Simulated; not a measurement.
**Charge state −1 of O_i (6-fold void) in Na2MoO4 (Fd-3m)**

Aim: the structure, spin and electronic states of O_i (6-fold void) in Na2MoO4 (Fd-3m) with charge −1. The model is a cell of 56 host atoms with 1 O put in.

Main program and level: unnamed code; plane-wave PAW DFT, PBEsol; relaxation and single points of a defect supercell at fixed charge in a uniform background.

## 1. The structure

The cell holds 57 atoms: 16 Na, 8 Mo and 33 O. Cell: a = 9.086 Å, b = 9.086 Å, c = 9.086 Å, α = 90.0°, β = 90.0°, γ = 90.0°. It derives from Na2MoO4 (space group Fd-3m). Nearest the centre at fractional (0.397, 0.625, 0.353): O57 at 0.00 Å, O36 at 1.98 Å, O54 at 1.98 Å, Mo20 at 1.99 Å, Mo22 at 1.99 Å, O26 at 2.19 Å, O49 at 2.19 Å, O30 at 2.37 Å. The cell carries charge −1.

Known beforehand: the electronic dielectric constant, 2.94, and the static one, 6.43, from a response run on this crystal (DFPT, PBEsol) at that run's own cell.

The cell's shortest repeat is 9.1 Å.

The total moment is held at 1 μB.

## 2. Relaxation, PBEsol

Random displacements of about 0.05 Å break the site symmetry at the start, so that the relaxation can reach a distorted minimum if there is one. Forces are taken at one point at (¼, ¼, ¼). The cell holds 1 electron more than the neutral one, with a uniform background that keeps it neutral on the whole. The electron count is odd, so at least one spin is unpaired; this run locks the moment at 1 μB.

qm1_M1.relax/input.yaml reads:

```yaml
crystal:
  lattice:
    - [9.08573038, 0.0, 0.0]
    - [0.0, 9.08573038, 0.0]
    - [0.0, 0.0, 9.08573038]
  atoms:
    - { symbol: Na, position: [0.125, 0.125, 0.125] }
    - { symbol: Na, position: [0.125, 0.625, 0.625] }
    - { symbol: Na, position: [0.625, 0.125, 0.625] }
    - { symbol: Na, position: [0.625, 0.625, 0.125] }
    - { symbol: Na, position: [0.125, 0.375, 0.375] }
    - { symbol: Na, position: [0.125, 0.875, 0.875] }
    - { symbol: Na, position: [0.625, 0.375, 0.875] }
    - { symbol: Na, position: [0.625, 0.875, 0.375] }
    - { symbol: Na, position: [0.375, 0.375, 0.125] }
    - { symbol: Na, position: [0.375, 0.875, 0.625] }
    - { symbol: Na, position: [0.875, 0.375, 0.625] }
    - { symbol: Na, position: [0.875, 0.875, 0.125] }
    - { symbol: Na, position: [0.375, 0.125, 0.375] }
    - { symbol: Na, position: [0.375, 0.625, 0.875] }
    - { symbol: Na, position: [0.875, 0.125, 0.875] }
    - { symbol: Na, position: [0.875, 0.625, 0.375] }
    - { symbol: Mo, position: [0.0, 0.0, 0.5] }
    - { symbol: Mo, position: [0.0, 0.5, 0.0] }
    - { symbol: Mo, position: [0.5, 0.0, 0.0] }
    - { symbol: Mo, position: [0.5, 0.5, 0.5] }
    - { symbol: Mo, position: [0.25, 0.25, 0.75] }
    - { symbol: Mo, position: [0.25, 0.75, 0.25] }
    - { symbol: Mo, position: [0.75, 0.25, 0.25] }
    - { symbol: Mo, position: [0.75, 0.75, 0.75] }
    - { symbol: O, position: [0.36275759, 0.36275759, 0.86275759] }
    - { symbol: O, position: [0.36275759, 0.86275759, 0.36275759] }
    - { symbol: O, position: [0.86275759, 0.36275759, 0.36275759] }
    - { symbol: O, position: [0.86275759, 0.86275759, 0.86275759] }
    - { symbol: O, position: [0.38724241, 0.11275759, 0.11275759] }
    - { symbol: O, position: [0.38724241, 0.61275759, 0.61275759] }
    - { symbol: O, position: [0.88724241, 0.11275759, 0.61275759] }
    - { symbol: O, position: [0.88724241, 0.61275759, 0.11275759] }
    - { symbol: O, position: [0.11275759, 0.11275759, 0.38724241] }
    - { symbol: O, position: [0.11275759, 0.61275759, 0.88724241] }
    - { symbol: O, position: [0.61275759, 0.11275759, 0.88724241] }
    - { symbol: O, position: [0.61275759, 0.61275759, 0.38724241] }
    - { symbol: O, position: [0.11275759, 0.38724241, 0.11275759] }
    - { symbol: O, position: [0.11275759, 0.88724241, 0.61275759] }
    - { symbol: O, position: [0.61275759, 0.38724241, 0.61275759] }
    - { symbol: O, position: [0.61275759, 0.88724241, 0.11275759] }
    - { symbol: O, position: [0.13724241, 0.13724241, 0.86275759] }
    - { symbol: O, position: [0.13724241, 0.63724241, 0.36275759] }
    - { symbol: O, position: [0.63724241, 0.13724241, 0.36275759] }
    - { symbol: O, position: [0.63724241, 0.63724241, 0.86275759] }
    - { symbol: O, position: [0.13724241, 0.36275759, 0.63724241] }
    - { symbol: O, position: [0.13724241, 0.86275759, 0.13724241] }
    - { symbol: O, position: [0.63724241, 0.36275759, 0.13724241] }
    - { symbol: O, position: [0.63724241, 0.86275759, 0.63724241] }
    - { symbol: O, position: [0.38724241, 0.38724241, 0.38724241] }
    - { symbol: O, position: [0.38724241, 0.88724241, 0.88724241] }
    - { symbol: O, position: [0.88724241, 0.38724241, 0.88724241] }
    - { symbol: O, position: [0.88724241, 0.88724241, 0.38724241] }
    - { symbol: O, position: [0.36275759, 0.13724241, 0.63724241] }
    - { symbol: O, position: [0.36275759, 0.63724241, 0.13724241] }
    - { symbol: O, position: [0.86275759, 0.13724241, 0.13724241] }
    - { symbol: O, position: [0.86275759, 0.63724241, 0.63724241] }
    - { symbol: O, position: [0.397476, 0.625, 0.352524] }
  host:
    repeats: [1, 1, 1]
    atoms:
      - { symbol: Na, position: [0.125, 0.125, 0.125] }
      - { symbol: Na, position: [0.125, 0.625, 0.625] }
      # ... 54 more atoms of the perfect host
total_charge: -1
basis:
  ecutwfc: 420
  xc_grid: 2
hamiltonian:
  xc: pbesol
kpoints:
  mp_grid: { grid: [1, 1, 1], shift: [0.25, 0.25, 0.25] }
magnetization:
  spin_polarized: true
  initial_magnetization: 1
  spin_locking: { lock_magnetization: hard }
scf:
  occupations: { method: fixed }
  max_iter: 100
output:
  forces: true
  charged_corrections:
    epsilon: 2.94
    static_epsilon: 6.43
    defect_position: [0.397476, 0.625, 0.352524]
relax:
  f_tol: 0.02
  max_steps: 80
  random_displacement: { amplitude: 0.05, seed: 7893 }
checkpoint:
  write: "../qm1_M1.relax.run"
  compress: false
  write_wavefunctions: true
  write_every: 100000
```

Launch:

```
$ dft run input.yaml --threads 4 --pin off --max-ram 7536MiB --backend cpu --events-out ev --progress --plain --runs-dir out
```

Numbers of over 12 decimals in the logs are rounded to 6 here.

The log of the run:

```text
[... repeated set-up lines and file paths are left out, and long positions are rounded to six places ...]
Engine: dft, aarch64-unknown-linux-gnu
Pseudopotentials: kind: paw
Pseudopotential: Na, paw, valence charge 9, recommended cutoff 420 eV (normal), Na.paw
Pseudopotential: Mo, paw, valence charge 14, recommended cutoff 420 eV (normal), Mo.paw
Pseudopotential: O, paw, valence charge 6, recommended cutoff 420 eV (normal), O.paw
Functional definition: PBEsol
  exchange = pbesol_x
  correlation = pbesol_c
Crystal: 57 atoms, lattice volume = 750.032 Å³
Basis set: ecut = 420 eV, 14771 PW (Γ), exchange–correlation on 128×128×128 points (8 copies of the dense FFT grid, shifted against one another)
Bands: 285, of which v1, the nominal top of the filled ones, is band 228 counted from 1 (227 counted from 0)
Symmetry: 1 space group operations
k-points: 1
Non-local potential: Na, projectors of the file, l = 0: 3, l = 1: 2, l = 2: 1
Non-local potential: Mo, projectors of the file, l = 0: 3, l = 1: 2, l = 2: 2, l = 3: 1
Non-local potential: O, projectors of the file, l = 0: 2, l = 1: 2, l = 2: 1
PAW form: soft (Blöchl's): semilocal exchange-correlation on the pseudo side does not see the compensation charge
PAW frozen core: Na, regenerated for the run's functional, and the local potential with it (the file was generated under x = pbe(κ = 0.804, μ = 0.219515), c = pbe(β = 0.066725))
PAW frozen core: Mo, regenerated for the run's functional, and the local potential with it (the file was generated under x = pbe(κ = 0.804, μ = 0.219515), c = pbe(β = 0.066725))
PAW frozen core: O, regenerated for the run's functional, and the local potential with it (the file was generated under x = pbe(κ = 0.804, μ = 0.219515), c = pbe(β = 0.066725))
PAW one-centre angular grid: Na, 110 points (default); XC on 64 Gauss nodes
PAW one-centre angular grid: Mo, 590 points (default); XC on 64 Gauss nodes
PAW one-centre angular grid: O, 110 points (default); XC on 64 Gauss nodes
Initial density: superposition of atomic densities (chi_scale 0.1, normalization cell, long waves kept (reshape's long-wave potential 0.31 eV rms))
Starting moments: Σ|m| = 1 μB on 57 of 57 sites
Initial wavefunctions: pseudopotential atomic-orbital guess
Functional: x = pbesol(κ = 0.804, μ = 0.123457), c = pbesol(β = 0.046)
SCF iter   1: F=—  HF=-81369.170328 eV  |F-HF|=—  |Δ(HF+E_count)|=         —  Δρ=6.00e-2 (↑5.71e-2 ↓6.00e-2)  dr2=1.88e2  dr2_m=7.34e-1  M=1.000 μB ∫|m|=1.061 μB  β_m=0.30  ethr=3.10e-3  ⟨swp⟩=5.0  Hψ=1489  notcnv=0  defer=106
preconditioner: auto → Resta (q_TF=auto, 2.510 Å⁻¹)  ε∞=4.0  [insulator: Δε(μ)=0.149 eV  Ē_g=12.801 eV  n_scr=202 (ndim 8)  ℏωp=22.0 eV  f_vac=0.000  ε∞_Penn≈4.0]
spin=Collinear: Resta preconditioning applied to the charge; magnetization (m = ρ↑ − ρ↓) channel mixes plain (no charge-response kernel on spin).
SCF iter   2: F=—  HF=-81333.101874 eV  |F-HF|=—  |Δ(HF+E_count)|=    3.61e1  Δρ=3.18e-2 (↑3.01e-2 ↓3.18e-2)  dr2=4.22e1  dr2_m=4.05e-1  M=1.000 μB ∫|m|=1.074 μB  β_m=0.40  ethr=3.10e-3  ⟨swp⟩=3.0  Hψ=1031  notcnv=0  defer=107
SCF iter   3: F=—  HF=-81322.464958 eV  |F-HF|=—  |Δ(HF+E_count)|=    1.06e1  Δρ=1.40e-2 (↑1.30e-2 ↓1.40e-2)  dr2=5.46e0  dr2_m=1.14e-1  M=1.000 μB ∫|m|=1.100 μB  β_m=0.56  ethr=3.10e-3  ⟨swp⟩=2.0  Hψ=976  notcnv=0  defer=108
SCF iter   4: F=—  HF=-81320.777424 eV  |F-HF|=—  |Δ(HF+E_count)|=    1.69e0  Δρ=5.32e-3 (↑5.32e-3 ↓4.89e-3)  dr2=1.19e0  dr2_m=9.65e-3  M=1.000 μB ∫|m|=1.115 μB  β_m=0.64  ethr=1.20e-3  ⟨swp⟩=2.0  Hψ=667  notcnv=0  defer=110
SCF iter   5: F=—  HF=-81320.554533 eV  |F-HF|=—  |Δ(HF+E_count)|=   2.23e-1  Δρ=3.67e-3 (↑3.46e-3 ↓3.67e-3)  dr2=4.06e-1  dr2_m=8.25e-4  M=1.000 μB ∫|m|=1.144 μB  β_m=0.56  ethr=2.62e-4  ⟨swp⟩=2.5  Hψ=869  notcnv=0  defer=111
SCF iter   6: F=—  HF=-81320.493236 eV  |F-HF|=—  |Δ(HF+E_count)|=   6.13e-2  Δρ=1.17e-3 (↑1.15e-3 ↓1.17e-3)  dr2=3.80e-2  dr2_m=2.07e-4  M=1.000 μB ∫|m|=1.138 μB  β_m=0.68  ethr=8.93e-5  ⟨swp⟩=2.5  Hψ=704  notcnv=0  defer=111
SCF iter   7: F=—  HF=-81320.501604 eV  |F-HF|=—  |Δ(HF+E_count)|=   8.37e-3  Δρ=8.28e-4 (↑7.30e-4 ↓8.28e-4)  dr2=1.98e-2  dr2_m=1.48e-4  M=1.000 μB ∫|m|=1.133 μB  β_m=0.59  ethr=8.35e-6  ⟨swp⟩=2.5  Hψ=870  notcnv=0  defer=111
SCF iter   8: F=—  HF=-81320.500351 eV  |F-HF|=—  |Δ(HF+E_count)|=   1.25e-3  Δρ=2.30e-4 (↑2.30e-4 ↓2.28e-4)  dr2=2.18e-3  dr2_m=6.49e-6  M=1.000 μB ∫|m|=1.136 μB  β_m=0.60  ethr=4.34e-6  ⟨swp⟩=2.5  Hψ=726  notcnv=0  defer=111
SCF iter   9: F=—  HF=-81320.502093 eV  |F-HF|=—  |Δ(HF+E_count)|=   1.74e-3  Δρ=9.35e-5 (↑7.73e-5 ↓9.35e-5)  dr2=1.46e-4  dr2_m=6.64e-6  M=1.000 μB ∫|m|=1.136 μB  β_m=0.70  ethr=4.80e-7  ⟨swp⟩=2.0  Hψ=661  notcnv=0  defer=111
SCF iter  10: F=—  HF=-81320.502180 eV  |F-HF|=—  |Δ(HF+E_count)|=   8.75e-5  Δρ=7.07e-5 (↑6.12e-5 ↓7.07e-5)  dr2=1.26e-4  dr2_m=1.26e-6  M=1.000 μB ∫|m|=1.135 μB  β_m=0.58  ethr=3.22e-8  ⟨swp⟩=2.0  Hψ=720  notcnv=0  defer=111
SCF iter  11: F=—  HF=-81320.502172 eV  |F-HF|=—  |Δ(HF+E_count)|=   8.58e-6  Δρ=3.06e-5 (↑1.66e-5 ↓3.06e-5)  dr2=9.11e-6  dr2_m=1.35e-6  M=1.000 μB ∫|m|=1.135 μB  β_m=0.62  ethr=2.20e-9  ⟨swp⟩=3.0  Hψ=1697  notcnv=0
SCF iter  12: F=—  HF=-81320.502175 eV  |F-HF|=—  |Δ(HF+E_count)|=   3.11e-6  Δρ=1.43e-5 (↑6.81e-6 ↓1.43e-5)  dr2=1.43e-6  dr2_m=3.90e-7  M=1.000 μB ∫|m|=1.135 μB  β_m=0.78  ethr=2.00e-9  ⟨swp⟩=3.0  Hψ=1264  notcnv=0
SCF iter  13: F=—  HF=-81320.502176 eV  |F-HF|=—  |Δ(HF+E_count)|=   8.20e-7  Δρ=1.60e-5 (↑8.31e-6 ↓1.60e-5)  dr2=3.05e-6  dr2_m=3.26e-7  M=1.000 μB ∫|m|=1.135 μB  β_m=0.67  ethr=3.15e-10  ⟨swp⟩=3.0  Hψ=1198  notcnv=0
SCF iter  14: F=-81320.502175 eV  HF=-81320.502175 eV  |F-HF|=5.59e-9  |Δ(HF+E_count)|=   3.09e-7  Δρ=4.46e-6 (↑2.11e-6 ↓4.46e-6)  dr2=1.18e-7  dr2_m=3.68e-8  M=1.000 μB ∫|m|=1.135 μB  ethr=3.15e-10  ⟨swp⟩=3.0  Hψ=1127  notcnv=0
SCF 1 converged in 14 iterations: F = -81320.502175 eV  dr2 = 1.18e-7
  greatest PAW one-centre occupation: 0.999 electrons in one spin orbital (limit 2), on the Na atom at site 2 (counted from 0), in its partial waves of l = 0
relax step   1: F+E_penalty+E_count = -81320.50217531 eV  Δ(F+E_penalty+E_count) = +0.000e0 eV  max|allowed force component| = 6.503e0 eV/Å  Δτ_max = 0.0000 Å  (14 SCF iters, dr2 threshold 1.00e-5 eV, accepted)
[... the SCF cycles and remarks between the steps are left out from here to the last step ...]
relax step   2: F+E_penalty+E_count = -81323.68726289 eV  Δ(F+E_penalty+E_count) = -3.185e0 eV  max|allowed force component| = 2.779e0 eV/Å  Δτ_max = 0.1948 Å  (8 SCF iters, dr2 threshold 1.00e-4 eV, accepted)
[...]
relax step   7: F+E_penalty+E_count = -81325.18419566 eV  Δ(F+E_penalty+E_count) = -1.142e-1 eV  max|allowed force component| = 3.776e-1 eV/Å  Δτ_max = 0.1974 Å  (7 SCF iters, dr2 threshold 1.00e-4 eV, accepted)
relax step   8: F+E_penalty+E_count = -81325.25731341 eV  Δ(F+E_penalty+E_count) = -7.312e-2 eV  max|allowed force component| = 7.924e-1 eV/Å  Δτ_max = 0.1780 Å  (8 SCF iters, dr2 threshold 5.05e-5 eV, accepted)
relax step   9: F+E_penalty+E_count = -81325.32280027 eV  Δ(F+E_penalty+E_count) = -6.549e-2 eV  max|allowed force component| = 7.946e-1 eV/Å  Δτ_max = 0.2000 Å  (8 SCF iters, dr2 threshold 1.00e-4 eV, accepted)
relax step  10: F+E_penalty+E_count = -81325.35733622 eV  Δ(F+E_penalty+E_count) = -3.454e-2 eV  max|allowed force component| = 1.899e-1 eV/Å  Δτ_max = 0.0511 Å  (7 SCF iters, dr2 threshold 1.00e-4 eV, accepted)
relax step  11: F+E_penalty+E_count = -81325.31911801 eV  Δ(F+E_penalty+E_count) = +3.822e-2 eV  max|allowed force component| = 7.515e-1 eV/Å  Δτ_max = 0.2000 Å  (9 SCF iters, dr2 threshold 2.25e-6 eV, rejected (line search))
relax step  12: F+E_penalty+E_count = -81325.37217282 eV  Δ(F+E_penalty+E_count) = -1.484e-2 eV  max|allowed force component| = 6.786e-2 eV/Å  Δτ_max = 0.0978 Å  (11 SCF iters, accepted)
relax step  13: F+E_penalty+E_count = -81325.37437127 eV  Δ(F+E_penalty+E_count) = -2.198e-3 eV  max|allowed force component| = 6.937e-2 eV/Å  Δτ_max = 0.0454 Å  (10 SCF iters, accepted)
relax step  14: F+E_penalty+E_count = -81325.37345701 eV  Δ(F+E_penalty+E_count) = +9.143e-4 eV  max|allowed force component| = 8.873e-2 eV/Å  Δτ_max = 0.0345 Å  (8 SCF iters, dr2 threshold 6.14e-7 eV, rejected (line search))
relax step  15: F+E_penalty+E_count = -81325.37591583 eV  Δ(F+E_penalty+E_count) = -1.545e-3 eV  max|allowed force component| = 2.457e-2 eV/Å  Δτ_max = 0.0168 Å  (8 SCF iters, accepted)
relax step  16: F+E_penalty+E_count = -81325.37633124 eV  Δ(F+E_penalty+E_count) = -4.154e-4 eV  max|allowed force component| = 6.503e-2 eV/Å  Δτ_max = 0.0392 Å  (9 SCF iters, accepted)
relax step  17: F+E_penalty+E_count = -81325.37680092 eV  Δ(F+E_penalty+E_count) = -4.697e-4 eV  max|allowed force component| = 1.886e-2 eV/Å  Δτ_max = 0.0129 Å  (7 SCF iters, dr2 threshold 5.31e-7 eV, accepted)
iter 1 solved again at ethr=5.92e-11 eV; its pass at ethr=3.10e-3 eV (dr2=2.69e-7 eV) is discarded
SCF iter   1: F=—  HF=-81325.376801 eV  |F-HF|=—  |Δ(HF+E_count)|=         —  Δρ=2.99e-6 (↑2.95e-6 ↓2.99e-6)  dr2=2.69e-7  dr2_m=2.75e-9  M=1.000 μB ∫|m|=1.168 μB  β_m=0.30  ethr=5.92e-11  ⟨swp⟩=1.0  Hψ=1378  notcnv=0  defer=94
SCF iter   2: F=-81325.376801 eV  HF=-81325.376801 eV  |F-HF|=8.91e-9  |Δ(HF+E_count)|=   3.50e-8  Δρ=9.31e-7 (↑9.31e-7 ↓8.59e-7)  dr2=2.42e-8  dr2_m=1.71e-9  M=1.000 μB ∫|m|=1.168 μB  ethr=2.20e-11  ⟨swp⟩=1.5  Hψ=1314  notcnv=0
SCF 18 converged in 2 iterations: F = -81325.376801 eV  dr2 = 2.42e-8
relax step  18: F+E_penalty+E_count = -81325.37680110 eV  Δ(F+E_penalty+E_count) = -1.796e-7 eV  max|allowed force component| = 1.889e-2 eV/Å  Δτ_max = 0.0000 Å  (2 SCF iters, accepted)
NSCF: frozen V_eff on 1 k-points
the band table was solved once a step of the walk had ended and its energy, with any forces and stress, was formed, with the checks that follow a solve (2243 applications of the Hamiltonian). They found nothing against the state; [...]
SCF converged after 2 iterations
Magnetization: 1.0000 μB (228.0000 up, 227.0000 down)
Absolute magnetization: 1.1700 μB (∫|ρ↑−ρ↓|, with the PAW one-centre terms)
Spin contamination: 0.0072 ħ² per cell (⟨S²⟩ above its minimum at these occupations)
Per-site moments (μB) at R_I (Å): [(0.000120099, 0.976572), (0.00011857, 0.939581), (0.000211582, 0.952330), [... 54 left out ...]
Free energy (F): -81325.376801 eV
Harris-Foulkes:  -81325.376801 eV  (|F-HF|=8.91e-9)
Internal energy: -81325.376801 eV  (E = F + TS)
E sigma→0 (E₀):  -81325.376801 eV
Fermi energy:    5.885609 (↑ 5.885609, ↓ 5.391109) eV
--- Per-component energies (eV) ---
  E_band       = -5504.019608
  E_kinetic    = 11208.914290
  E_local      = -41925.091813  (includes V_loc(G=0)·N_el)
  E_nonlocal   = 4593.450028
  E_hartree    = 14631.133097
  E_xc         = -4472.610473
  E_vxc        = -5698.544536  (∫ρ·V_xc dr)
  E_paw        = -34219.988563  (= ΣΔE_a)
  E_vpaw       = -2945.095529  (= ΣTr[D̂ρ^β])
  E_aug_tail   = 0.081875  (compensation charges beyond the density's cutoff)
  E_ewald      = -31144.979238
  E_core_change = 3.713996  (= ΣΔE_core)
  E_smearing   = -0.000000  (= −TS)
  E_closure    = 0.000000  (closes the sum)
  E_deformation_potential = -14.096452  (in the stress; not in F)
  Σ components = -81325.376801   (vs F -81325.376801, Δ=0.00e0)
--- Forces (eV/Å), atoms counted from 1 ---
  atom   1  Na    -0.00130423    -0.00029911    -0.00019949
  atom   2  Na     0.00178536    -0.00078875    -0.00191434
  [... 1 atom left out ...]
  atom   4  Na     0.00003833    -0.00175080     0.00046430
  [... 15 atoms left out ...]
  atom  20  Mo     0.00683669     0.01757538    -0.01888722
  [... 1 atom left out ...]
  atom  22  Mo    -0.00605075     0.00384223    -0.00520209
  [... 3 atoms left out ...]
  atom  26  O      0.00210593    -0.00956968    -0.00257338
  [... 3 atoms left out ...]
  atom  30  O      0.00587465    -0.00534513    -0.00947375
  [... 5 atoms left out ...]
  atom  36  O     -0.00820359    -0.00464900     0.00546337
  [... 5 atoms left out ...]
  atom  42  O      0.00126582     0.00032340     0.00352152
  [... 6 atoms left out ...]
  atom  49  O      0.00983808     0.01317872     0.00839531
  [... 4 atoms left out ...]
  atom  54  O      0.00001716     0.00561417     0.01206734
  [... 2 atoms left out ...]
  atom  57  O     -0.00687173    -0.00936046     0.01066732
  max |Σ_I F_I| component: 1.72e-4 eV/Å
--- Charged-cell corrections in eV (Makov–Payne, q = -1.000 e, ε = 6.430) ---
  F (periodic)     = -81325.376801  (uncorrected; the corrections below are reported, never added to it)
  E_corr1          = +0.349668  (monopole, q²α_M/2εL)
  F Makov-Payne    = -81325.027133  (F + E_corr1; no measured alignment; for a localised charge, not one spread in a band: unchecked)
  no potential alignment in this run, which stands beside a crystal: run the host's input off dft write-host-input, and read the two finished runs by dft place-levels (neither reads a slab, a wire or a sheet, whose cell leaves a vacuum)
--- Band table (eV) ---
  k-point 0 ↑: bands = ["-55.9939", "-55.9869", "-55.9778", "-55.9744", [... 277 left out ...] "14.4411", "14.6176", "14.7478", "14.8323"]
  k-point 0 ↓: bands = ["-55.9940", "-55.9868", "-55.9777", "-55.9744", [... 277 left out ...] "14.4481", "14.6246", "14.7524", "14.8351"]
--- Relaxed structure (18 steps of the walk, 16 accepted, 0 SCFs on fresh bases) ---
  F+E_penalty+E_count = -81325.37680110 eV   max|allowed force component| = 1.889e-2 eV/Å
  atoms:
    - { symbol: Na, position: [0.126011, 0.123954, 0.126857] }
    - { symbol: Na, position: [0.125722, 0.622753, 0.624163] }
    [... 1 atom left out ...]
    - { symbol: Na, position: [0.621932, 0.627100, 0.113753] }
    [... 15 atoms left out ...]
    - { symbol: Mo, position: [0.488612, 0.501357, 0.499061] }
    [... 1 atom left out ...]
    - { symbol: Mo, position: [0.259523, 0.748180, 0.249051] }
    [... 3 atoms left out ...]
    - { symbol: O, position: [0.359832, 0.877306, 0.358522] }
    [... 3 atoms left out ...]
    - { symbol: O, position: [0.376025, 0.608792, 0.618153] }
    [... 5 atoms left out ...]
    - { symbol: O, position: [0.661146, 0.612224, 0.463318] }
    [... 5 atoms left out ...]
    - { symbol: O, position: [0.147917, 0.632691, 0.361595] }
    [... 6 atoms left out ...]
    - { symbol: O, position: [0.377327, 0.369440, 0.400499] }
    [... 4 atoms left out ...]
    - { symbol: O, position: [0.342720, 0.647478, 0.102591] }
    [... 2 atoms left out ...]
    - { symbol: O, position: [0.482620, 0.616402, 0.319753] }
```

Elapsed: 9.8 min, on 4 threads of Arm Neoverse N1, shared host; peak memory 2.5 GiB.

(Continued in part 2 of 2.)

[Logs are printed without paths, hosts, clocks, repeated set-up lines and the standing remarks that a program may print on its own settings, such as how far it seeks lower states.]

[Hosts, paths, dates, database ids (printed as entryN), source tags and the programs' standing remarks are cut or masked in the printed files.]

[A defect's name tells the site on which it was built; relaxed atoms can leave that site.]

[For some hosts the program warned that the k-mesh of the response run may be too coarse for force constants and the static dielectric constant; such warnings are not shown here.]
